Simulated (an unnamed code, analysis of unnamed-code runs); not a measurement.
# A hop of O in SnO2 (P4_2/mnm), charge 0, part 3 of 3

How high is the barrier when O changes place in SnO2 (P4_2/mnm)? The case: V_O hop (2.9 Å), charge 0, in a cell of 72 host atoms with 1 O taken out.

unnamed code; plane-wave PAW DFT, PBEsol; nudged elastic band between two relaxed defect structures.

So far, barrier forward (eV): step 4 (nudged elastic band, charge 0) 1.80.

## Step 5: Single point at the start point, PBEsol, denser k-mesh

Three single points on a mesh of more k-points (start, top, end) test the sampling. The start is shown; top and end are run alike.

This step: plane-wave PAW DFT, PBEsol; single point of a defect supercell on a structure of the PBEsol path.

q0.start.mesh/input.yaml reads:

```yaml
crystal:
  lattice:
    - [9.53680188, 0.0, 0.0]
    - [0.0, 9.53680188, 0.0]
    - [0.0, 0.0, 9.63728464]
  atoms:
    - { symbol: Sn, position: [0.24964255, 0.25022055, 0.16658076] }
    - { symbol: Sn, position: [0.00024251, 0.00013423, -6.159e-05] }
[... 4 atom lines left out ...]
    - { symbol: Sn, position: [0.24853704, 0.24794758, 0.50002184] }
[... 1 atom line left out ...]
    - { symbol: O, position: [0.0960197, 0.40197429, 0.49994174] }
[... 2 atom lines left out ...]
    - { symbol: O, position: [0.34407621, 0.34824558, 0.33486901] }
[... 5 atom lines left out ...]
    - { symbol: O, position: [0.34387426, 0.34897088, 0.66514882] }
[... 3 atom lines left out ...]
    - { symbol: O, position: [0.40333736, 0.59802346, 0.16506808] }
[... 2 atom lines left out ...]
    - { symbol: Sn, position: [0.24977586, 0.75058219, 0.49997599] }
[... 2 atom lines left out ...]
    - { symbol: O, position: [0.15704548, 0.6495102, 0.33373504] }
[... 9 atom lines left out ...]
    - { symbol: O, position: [0.59581545, 0.40462854, 0.16926789] }
[... 5 atom lines left out ...]
    - { symbol: O, position: [0.59713618, 0.40322867, 0.49990421] }
[... 16 atom lines left out ...]
    - { symbol: Sn, position: [0.49785348, 0.50226911, 0.33486385] }
[... 2 atom lines left out ...]
    - { symbol: O, position: [0.65135508, 0.65651758, 0.33474915] }
[... 2 atom lines left out ...]
    - { symbol: Sn, position: [0.4978806, 0.50273116, 0.66486729] }
[... 3 atom lines left out ...]
    - { symbol: O, position: [0.84802222, 0.84766188, 0.66695671] }
basis:
  ecutwfc: 420
  xc_grid: 2
hamiltonian:
  xc: pbesol
kpoints:
  mp_grid: { grid: [2, 2, 2], shift: [0.5, 0.5, 0.5] }
scf:
  occupations: { method: fixed }
  max_iter: 150
output:
  forces: true
  eigenvalues: true
checkpoint:
  write: "../q0.start.mesh.run"
  compress: false
  write_wavefunctions: false
  write_every: 100000
```

The run is started by

```bash
$ dft run input.yaml --threads 4 --pin off --max-ram 14131MiB --backend cpu --events-out ev --progress --plain --runs-dir out
```

Numbers of over 12 decimals in the logs are rounded to 6 here.

What it wrote:

```text
[...]
Crystal: 71 atoms, lattice volume = 876.517 Å³
Basis set: ecut = 420 eV, 17113 PW (Γ), exchange–correlation on 128×128×144 points (8 copies of the dense FFT grid, shifted against one another)
Bands: 380, of which v1, the nominal top of the filled ones, is band 309 counted from 1 (308 counted from 0)
Symmetry: 1 space group operations
[...]
k-points: 4 of 8 (time reversal used)
[...]
SCF iter   1: F=—  HF=-169155.099365 eV  |F-HF|=—  |Δ(HF+E_count)|=         —  Δρ=1.64e-2  dr2=2.00e0  ethr=1.77e-3  ⟨swp⟩=4.0  Hψ=5474  notcnv=0  defer=274
[...]
SCF iter   3: F=—  HF=-169154.555605 eV  |F-HF|=—  |Δ(HF+E_count)|=   4.57e-3  Δρ=1.36e-3  dr2=9.47e-3  ethr=5.85e-6  ⟨swp⟩=2.0  Hψ=2506  notcnv=0  defer=188
[...]
--- Forces (eV/Å), atoms counted from 1 ---
  atom   1  Sn    -0.00289148    -0.00908451    -0.02404026
  atom   2  Sn    -0.00012985    -0.00010781     0.00067976
  [... 4 atoms left out ...]
  atom   7  Sn    -0.00054482    -0.00229810     0.02149741
  [... 1 atom left out ...]
  atom   9  O      0.00807585    -0.00316948    -0.00858586
  [... 2 atoms left out ...]
  atom  12  O     -0.00417285     0.02781346    -0.00347924
  [... 5 atoms left out ...]
  atom  18  O     -0.02267370    -0.02094005    -0.01565303
  [... 3 atoms left out ...]
  atom  22  O     -0.02251655    -0.01430624    -0.00742638
  [... 2 atoms left out ...]
  atom  25  Sn    -0.04011466     0.03708043     0.00291766
  [... 2 atoms left out ...]
  atom  28  O      0.01679001    -0.01634325     0.01674097
  [... 15 atoms left out ...]
  atom  44  O      0.02907083    -0.02960710     0.00327123
  [... 16 atoms left out ...]
  atom  61  Sn     0.01521894     0.00724203    -0.00236786
  [... 5 atoms left out ...]
  atom  67  Sn     0.00091773    -0.01932522     0.00536090
  [... 4 atoms left out ...]
  max |Σ_I F_I| component: 4.75e-5 eV/Å
--- Band table (eV) ---
[...]
[... further k-points left out ...]
[key lines of the parts left out:]
SCF converged after 9 iterations
Free energy (F): -169154.556871 eV
Fermi energy:    10.005439 eV
```

Wall time 80 s (4 threads of Arm Neoverse V1, shared host); peak memory 5.4 GiB; 5.2 min of CPU time.

This step gave:

| Item | Value |
| --- | --- |
| free energy | -169154.5569 eV |

## Step 6: Barrier from single points, PBEsol, denser k-mesh

Analysis of the runs above: barrier from PBEsol single points on the PBEsol path.

It gives:

```yaml
barrier_forward: 1.784 eV
barrier_backward: 1.785 eV
end_less_start: -4.99e-4 eV
```

This gives 1.784 eV against the band's 1.803 eV (backward 1.785 against 1.844 eV). This mesh holds only the band's own point and its sign variants, so it tests the average over those and no finer sampling.

## Step 7: Single point at the start point, LDA

Three single points with LDA show how much the barrier depends on that choice; lattice and path are kept. The start is shown; top and end are run alike.

This step: plane-wave PAW DFT, LDA; single point of a defect supercell on a structure of the PBEsol path.

q0.start.lda/input.yaml, as its differences from q0.start.mesh/input.yaml of step 5:

```diff
@@ -38,5 +38,5 @@
 hamiltonian:
-  xc: pbesol
+  xc: lda
 kpoints:
-  mp_grid: { grid: [2, 2, 2], shift: [0.5, 0.5, 0.5] }
+  mp_grid: { grid: [1, 1, 1], shift: [0.25, 0.25, 0.25] }
 scf:
@@ -48,3 +48,3 @@
 checkpoint:
-  write: "../q0.start.mesh.run"
+  write: "../q0.start.lda.run"
   compress: false
```

What it wrote:

```text
[...]
Crystal: 71 atoms, lattice volume = 876.517 Å³
Basis set: ecut = 420 eV, 17113 PW (Γ), exchange–correlation on 128×128×144 points (8 copies of the dense FFT grid, shifted against one another)
Bands: 380, of which v1, the nominal top of the filled ones, is band 309 counted from 1 (308 counted from 0)
Symmetry: 1 space group operations
[...]
k-points: 1
[...]
SCF iter   1: F=—  HF=-167208.051755 eV  |F-HF|=—  |Δ(HF+E_count)|=         —  Δρ=1.92e-2  dr2=2.83e0  ethr=1.77e-3  ⟨swp⟩=4.0  Hψ=1368  notcnv=0  defer=68
[...]
SCF iter   9: F=-167207.228876 eV  HF=-167207.228876 eV  |F-HF|=6.60e-8  |Δ(HF+E_count)|=   2.73e-8  Δρ=3.17e-6  dr2=8.68e-8  ethr=1.62e-11  ⟨swp⟩=13.0  Hψ=1623  notcnv=0
SCF 1 converged in 9 iterations: F = -167207.228876 eV  dr2 = 8.68e-8
[...]
SCF converged after 9 iterations
Free energy (F): -167207.228876 eV
[...]
Internal energy: -167207.228876 eV  (E = F + TS)
E sigma→0 (E₀):  -167207.228876 eV
Fermi energy:    9.746279 eV
[...]
--- Forces (eV/Å), atoms counted from 1 ---
  atom   1  Sn    -0.00231091    -0.00518960    -0.00900387
  atom   2  Sn    -0.00338016     0.00317386     0.00066811
  [... 4 atoms left out ...]
  atom   7  Sn    -0.00820320    -0.01009332     0.00270430
  [... 1 atom left out ...]
  atom   9  O     -0.03189370     0.03962710    -0.00115612
  [... 2 atoms left out ...]
  atom  12  O     -0.04168423    -0.04715038     0.00126457
  [... 5 atoms left out ...]
  atom  18  O     -0.04026523    -0.04487220    -0.00102474
  [... 3 atoms left out ...]
  atom  22  O      0.02288228    -0.02373354    -0.00242409
  [... 2 atoms left out ...]
  atom  25  Sn    -0.18745657     0.18454389     0.00294966
  [... 2 atoms left out ...]
  atom  28  O      0.03190358     0.03579345     0.00261044
  [... 15 atoms left out ...]
  atom  44  O     -0.03169618     0.03122254     0.00261364
  [... 16 atoms left out ...]
  atom  61  Sn     0.11012827    -0.10543683    -0.17364863
  [... 5 atoms left out ...]
  atom  67  Sn     0.11349854    -0.11423558     0.17669825
  [... 4 atoms left out ...]
  max |Σ_I F_I| component: 3.27e-5 eV/Å
--- Band table (eV) ---
[...]
```

It took 21 s on 4 threads; peak memory 1.8 GiB.

Read from the output:

| Quantity | Value |
| --- | --- |
| free energy | -167207.2289 eV |

## Step 8: Barrier from single points, LDA

Analysis of the runs above: barrier from LDA single points on the PBEsol path.

It gives:

| Item | Value |
| --- | --- |
| barrier forward | 1.736 eV |
| barrier backward | 1.783 eV |
| end less start | -0.04730 eV |

This gives 1.736 eV against the band's 1.803 eV.

## Step 9: Single point at the start point, r2SCAN

Three single points with a meta-GGA, at its higher cutoff of 500 eV, show what it does to the barrier on the path found. The start is shown; top and end are run alike.

This step: plane-wave PAW DFT, r2SCAN; single point of a defect supercell on a structure of the PBEsol path.

q0.start.r2scan/input.yaml, as its differences from q0.start.lda/input.yaml of step 7:

```diff
@@ -35,6 +35,6 @@
 basis:
-  ecutwfc: 420
+  ecutwfc: 500
   xc_grid: 2
 hamiltonian:
-  xc: lda
+  xc: r2scan
 kpoints:
@@ -48,3 +48,3 @@
 checkpoint:
-  write: "../q0.start.lda.run"
+  write: "../q0.start.r2scan.run"
   compress: false
```

What it wrote:

```text
[...]
Crystal: 71 atoms, lattice volume = 876.517 Å³
Basis set: ecut = 500 eV, 22271 PW (Γ), exchange–correlation on 144×144×144 points (8 copies of the dense FFT grid, shifted against one another)
Bands: 380, of which v1, the nominal top of the filled ones, is band 309 counted from 1 (308 counted from 0)
Symmetry: 1 space group operations
[...]
k-points: 1
[...]
SCF iter   1: F=—  HF=-171657.342594 eV  |F-HF|=—  |Δ(HF+E_count)|=         —  Δρ=1.03e-2  dr2=7.57e-1  dr2_τ=3.06e0  ethr=1.77e-3  ⟨swp⟩=4.0  Hψ=1381  notcnv=0  defer=68
[...]
SCF iter   9: F=-171658.543189 eV  HF=-171658.543189 eV  |F-HF|=4.37e-10  |Δ(HF+E_count)|=   1.87e-8  Δρ=2.48e-6  dr2=4.53e-8  dr2_τ=6.35e-9  ethr=1.62e-11  ⟨swp⟩=13.0  Hψ=1630  notcnv=0
SCF 1 converged in 9 iterations: F = -171658.543189 eV  dr2 = 4.53e-8
[...]
SCF converged after 9 iterations
Free energy (F): -171658.543189 eV
[...]
Internal energy: -171658.543189 eV  (E = F + TS)
E sigma→0 (E₀):  -171658.543189 eV
Fermi energy:    10.052152 eV
[...]
--- Forces (eV/Å), atoms counted from 1 ---
  atom   1  Sn     0.02912572     0.02549051     0.03124072
  atom   2  Sn     0.00687329    -0.00635387     0.00069418
  [... 4 atoms left out ...]
  atom   7  Sn     0.04504736     0.06617834     0.00771083
  [... 1 atom left out ...]
  atom   9  O     -0.00744421    -0.03093805    -0.00357823
  [... 2 atoms left out ...]
  atom  12  O     -0.02452306    -0.07547669    -0.06043392
  [... 5 atoms left out ...]
  atom  18  O     -0.02729783    -0.08835997     0.05263875
  [... 3 atoms left out ...]
  atom  22  O     -0.02207279     0.00789856    -0.07732385
  [... 2 atoms left out ...]
  atom  25  Sn     0.15170570    -0.15483863     0.00354575
  [... 2 atoms left out ...]
  atom  28  O     -0.09547434     0.00990683    -0.05194030
  [... 15 atoms left out ...]
  atom  44  O      0.15629600    -0.15681946     0.00268041
  [... 16 atoms left out ...]
  atom  61  Sn    -0.10141575     0.11188921     0.21672060
  [... 5 atoms left out ...]
  atom  67  Sn    -0.10310131     0.09846639    -0.21430805
  [... 4 atoms left out ...]
  max |Σ_I F_I| component: 1.29e-2 eV/Å
--- Band table (eV) ---
[...]
```

Run time: 35 s. Hardware: 4 threads; peak memory 2.5 GiB.

Numbers from this step:

```yaml
free_energy: -171658.5432 eV
```

## Step 10: Barrier from single points, r2SCAN

Analysis of the runs above: barrier from r2SCAN single points on the PBEsol path.

It gives:

```yaml
barrier_forward: 2.368 eV
barrier_backward: 2.392 eV
end_less_start: -0.02406 eV
```

This gives 2.368 eV against the band's 1.803 eV.

## Step 11: Summary of results

```
barrier forward                                   : 1.80 eV
barrier backward                                  : 1.84 eV
end less start                                    : -0.04 eV
hop length                                        : 2.87 Å
band iterations, as the log counts them           : 7
barrier from single points, PBEsol, denser k-mesh : 1.78 eV
barrier from single points, LDA                   : 1.74 eV
barrier from single points, r2SCAN                : 2.37 eV
```

What this shows: The top of the band lies 1.80 eV above the start and 1.84 eV above the end. On the mesh of more k-points the top lies 1.78 eV above the start and 1.78 eV above the end, so the band's own sampling is not converged. At the top O12 stands 1.97 Å from its nearest Sn, 0.10 Å closer than at the start. Across functionals on this path (PBEsol 1.803, LDA 1.736 and r2SCAN 2.368 eV) the forward values spread by 0.633 eV. The order of the top as a saddle was not checked for all atoms, so a bent path could be lower. What this leaves open: one k-point off the zone centre stands for the whole zone; spin–orbit coupling, which can matter with heavy atoms, is left out.

[Logs are printed without paths, hosts, clocks, repeated set-up lines and the standing remarks that a program may print on its own settings, such as how far it seeks lower states.]

[Hosts, paths, dates, database ids (printed as entryN), source tags and the programs' standing remarks are cut or masked in the printed files.]
